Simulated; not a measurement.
# Formation energy and levels of the vacancy V_Br (site 1) in BaBr2 (Pnma), part 2 of 2

Charge states of V_Br (site 1) in BaBr2 (Pnma), set against the band edges. Model: a cell of 72 host atoms with 1 Br taken out.

Place-levels on PBEsol runs: charge-transition levels and formation energies with image-charge correction and potential alignment at the atomic sites; PAW set soft_1.

So far. Step 3 (Placing the levels, PBEsol): Under PBEsol the gap is 4.12 eV, (+1/0) 3.65, (0/−1) 4.25 (outside the gap) (with band filling) eV.

### 3. Placing the levels, PBEsol (continued)

Levels between the charges placed, in eV above the valence top:

```
        gap (eV)  (+1/0)  (0/−1)
PBEsol      4.12    3.65    4.25
```

Corrections by state:

```
charge  moment (μB)  image terms and alignment (eV)  band filling (eV)                                  ε used  over the lowest of its charge, as the program ranks them, band filling apart (eV)
    +1          0.0                           0.004                  -  principal values (10.17, 11.19, 11.30)                                                                              0.000
     0          1.0                           0.000                  -                                       -                                                                              0.000
    −1          0.0                           0.222             -0.038  principal values (10.17, 11.19, 11.30)                                                                              0.000
    −1          2.0                           0.200                  -  principal values (10.17, 11.19, 11.30)                                                                              0.177
```

The charged structures listed were also run neutral, and place-levels reads from each pair, by the potential or the spins, how wide the charge is by which they differ; that can be the carrier of either run.

| charge | rms radius (Å) | spread where it is widest against the cell (Å) | wide from (Å) | reading |
| --- | --- | --- | --- | --- |
| +1 | 4.0 | 1.82 | 1.70 | wide |
| −1 | 3.5 | 1.72 | 1.70 | wide |

The neutral runs of these pairs need not share the spin of the lowest neutral state, and very wide values only mean spread over the cell.

From the program's caveats on the states, each cut to its opening words:

- charge +1: it parts from the run at its places by a charge that spreads by about 1.8 Å along one vector (1.7 Å or more is wide), by its potential at epsilon [3.83, 3.85, [...]
- charge +1: its displacements don't fall off away from the defect: farther atoms stand 0.056 Å off the host's places
- charge 0 (1 μB): flagged: stability check not made
- charge −1: it parts from the run at its places by a charge that spreads by about 1.7 Å along one vector (1.7 Å or more is wide), by its potential at epsilon [3.83, 3.85, [...]
- charge −1: a band-filling correction moves a carrier to the host's band edge, which changes its energy by -0.038 eV
- charge −1: its displacements don't fall off away from the defect: farther atoms stand 0.032 Å off the host's places
- charge −1 (2 μB): it parts from the run at its places by a charge that spreads by about 6.3 Å along one vector (2.5 Å or more is wide), by its potential at epsilon [3.83, 3.85, [...]
- charge −1 (2 μB): its displacements don't fall off away from the defect: farther atoms stand 0.028 Å off the host's places
- charge −1 (2 μB): its moments are held at its close (magnetization.spin_locking), by a field of 0.036 eV a Bohr magneton, and its energy and levels are of the state that this [...]

Chemical potentials of the elements' reference phases, run alike. Formation energy by charge state (elemental references; gap 4.12 eV):

```csv
charge,at valence top (eV),at conduction bottom (eV),correction included (eV)
+1,0.04,4.15,0.00
0,3.69,3.69,0.00
−1,7.94,3.82,0.18
```

(Fermi level (eV), lowest formation energy (eV)): (0.00, 0.04), (0.37, 0.41), (0.75, 0.79), (1.12, 1.16), (1.50, 1.53), (1.87, 1.91), (2.25, 2.29), (2.62, 2.66), (2.99, 3.03), (3.37, 3.41), (3.74, 3.69), (4.12, 3.69)

### 4. The same at the relaxations' own k-points

The relaxations' own energies give the levels at their sampling, for comparison.

levels.relax_mesh.yaml

```yaml
host:
  run: host.relax.run
  levels_from: { run: edges.relax.run }
states: [qm1.relax.run, q0_M1.relax.run, qp1.relax.run, qm1_M2.relax.run]
chemical_potentials:
  Br:
    energy: -2736.484622
    dataset: "<sha256 of the dataset>"
```

Command:

```bash
$ dft place-levels levels.relax_mesh.yaml -- --threads 8 --pin off --max-ram 15073MiB
```

Numbers of over 12 decimals in the logs are rounded to 6 here.

The log of the run:

```text
(+1/0) 3.653 eV above the valence edge, 0.463 eV under the conduction edge
[...]
formation energy of charge +1: +0.038 eV with the Fermi level at the valence edge
formation energy of charge 0: +3.692 eV with the Fermi level at the valence edge
formation energy of charge -1: +7.938 eV with the Fermi level at the valence edge
  edges by pbesol of host.levels_from (edges.relax.run), its mesh sampled to repeats of 29.44 Å (the valence edge +0.041 eV and the conduction edge -0.260 eV from those of the host's own run), gap 4.116 eV; the host is sampled to repeats of 17.70 Å
[... the lines on each state left out ...]
```

It took 0.28 s on 8 threads of Arm Neoverse N1, shared host.

Levels between neighbouring charges, in eV above the valence top:

```csv
,gap (eV),(+1/0),(0/−1)
"one point at (¼, ¼, ¼)",4.12,3.65,4.25
a 2×2×2 shifted mesh,4.12,3.65,4.25
```

Going from one point at (¼, ¼, ¼) to a 2×2×2 shifted mesh moves the levels that carry no band-filling term by up to 0.00 eV and formation energies against the elements by up to 0.00 eV; band-filling terms, which differ between samplings, are in these energies.

### 5. place-levels, r2SCAN

r2SCAN on the same structure is run to see how far the result rests on the functional, though not on the errors that semilocal functionals share; the sampling changes too, to one point at (¼, ¼, ¼), so differences hold both changes.

qm1.r2scan/input.yaml

```yaml
crystal:
  checkpoint: "../qm1.relax.run"
  host: checkpoint
total_charge: -1
basis:
  ecutwfc: 500
  xc_grid: 2
hamiltonian:
  xc: r2scan
  pseudopotentials: { kind: paw, paw: { folder: soft_1 } }
kpoints:
  mp_grid: { grid: [1, 1, 1], shift: [0.25, 0.25, 0.25] }
scf:
  occupations: { method: fermi_dirac, width: 0.01 }
  max_iter: 60
output:
  forces: true
  eigenvalues: true
  charged_corrections:
    epsilon: [3.83, 3.85, 3.88]
    static_epsilon: [11.3, 10.17, 11.19]
    defect_position: [0.571488, 0.416667, 0.570229]
checkpoint:
  write: "../qm1.r2scan.run"
  compress: false
  write_wavefunctions: false
  write_every: 100000
```

Elapsed: 2.1 min, on 8 threads; peak memory 5.7 GiB; 14 min of CPU time.

levels.r2scan.yaml

```yaml
host:
  run: host.r2scan.run
states: [qm1.r2scan.run, q0_M1.r2scan.run, qp1.r2scan.run, qm1_M2.r2scan.run]
geometry_from:
  qm1.r2scan.run: qm1.relax.run
  q0_M1.r2scan.run: q0_M1.relax.run
  qp1.r2scan.run: qp1.relax.run
  qm1_M2.r2scan.run: qm1_M2.relax.run
  host.r2scan.run: host.relax.run
chemical_potentials:
  Br:
    energy: -2792.869391
    dataset: "<sha256 of the dataset>"
```

Command:

```bash
$ dft place-levels levels.r2scan.yaml -- --threads 8 --pin off --max-ram 15073MiB
```

The log of the run:

```text
(+1/0) 3.952 eV above the valence edge, 0.787 eV under the conduction edge
(0/-1) 4.834 eV above the valence edge, in the conduction band
formation energy of charge +1: -0.045 eV with the Fermi level at the valence edge
formation energy of charge 0: +3.908 eV with the Fermi level at the valence edge
formation energy of charge -1: +8.742 eV with the Fermi level at the valence edge
  edges by r2scan, gap 4.740 eV; the host is sampled to repeats of 17.70 Å
[... the lines on each state left out ...]
```

Run time: 0.44 s. Hardware: 8 threads.

Under r2SCAN the gap is 4.74 eV, (+1/0) 3.95, (0/−1) 4.83 (outside the gap) eV.

### 6. Cost and result

Levels between neighbouring charges, in eV above each run's own valence top:

```csv
,gap (eV),(+1/0),(0/−1),CPU time a state at this stage (restarts are quicker than cold starts)
"PBEsol, 2×2×2 shifted mesh",4.12,3.65,4.25,53 min
"r2SCAN on PBEsol structures, (¼, ¼, ¼)",4.74,3.95,4.83,27 min
```

### 7. Results

```json
{"gap of the host": "4.12 eV (PBEsol)", "level (plus 1/0)": "3.65 eV above the valence top", "level (0/minus 1)": "4.25 eV above the valence top, past the conduction bottom (4.28 eV above the valence top without the band-filling term)", "lowest of the charges placed, just above the valence top (0.02 eV)": "+1", "lowest of the charges placed, just below the conduction bottom (0.02 eV)": "0", "lowest formation energy at mid-gap of the charges run, elemental references": "2.10 eV"}
```

Of the charges placed (−1, 0 and +1), the lowest changes at 3.65 eV (+1/0) above the valence top, in a gap of 4.12 eV. Charges above +1 were not placed, so these runs say nothing of levels that involve them. States placed: +1 at 0 μB; 0 at 1 μB; −1 at 0 μB and 2 μB. Other spin states or structures, where not listed, weren't placed. The program finds carriers beyond a band edge of the host and adds a band-filling term at charge −1 (-0.04 eV); steps to such a charge show no bound level, and a defect level inside a band would be read the same way. Going from one point at (¼, ¼, ¼) to a 2×2×2 shifted mesh moves the levels that carry no band-filling term by up to 0.00 eV and formation energies against the elements by up to 0.00 eV; band-filling terms, which differ between samplings, are in these energies. Keep in mind: PBEsol makes the gap too small and tends to spread out bound carriers; spin–orbit coupling, which can matter with heavy atoms, is left out.

[Logs are printed without paths, hosts, clocks, repeated set-up lines and the standing remarks that a program may print on its own settings, such as how far it seeks lower states.]

[Hosts, paths, dates, database ids (printed as entryN), source tags and the programs' standing remarks are cut or masked in the printed files.]

[Where a table of states has a column of steps, it counts the stored structures, which are thinned; the runs took as many ionic steps or more.]

[A defect's name tells the site on which it was built; relaxed atoms can leave that site.]

[For some hosts the program warned that the k-mesh of the response run may be too coarse for force constants and the static dielectric constant; such warnings are not shown here.]
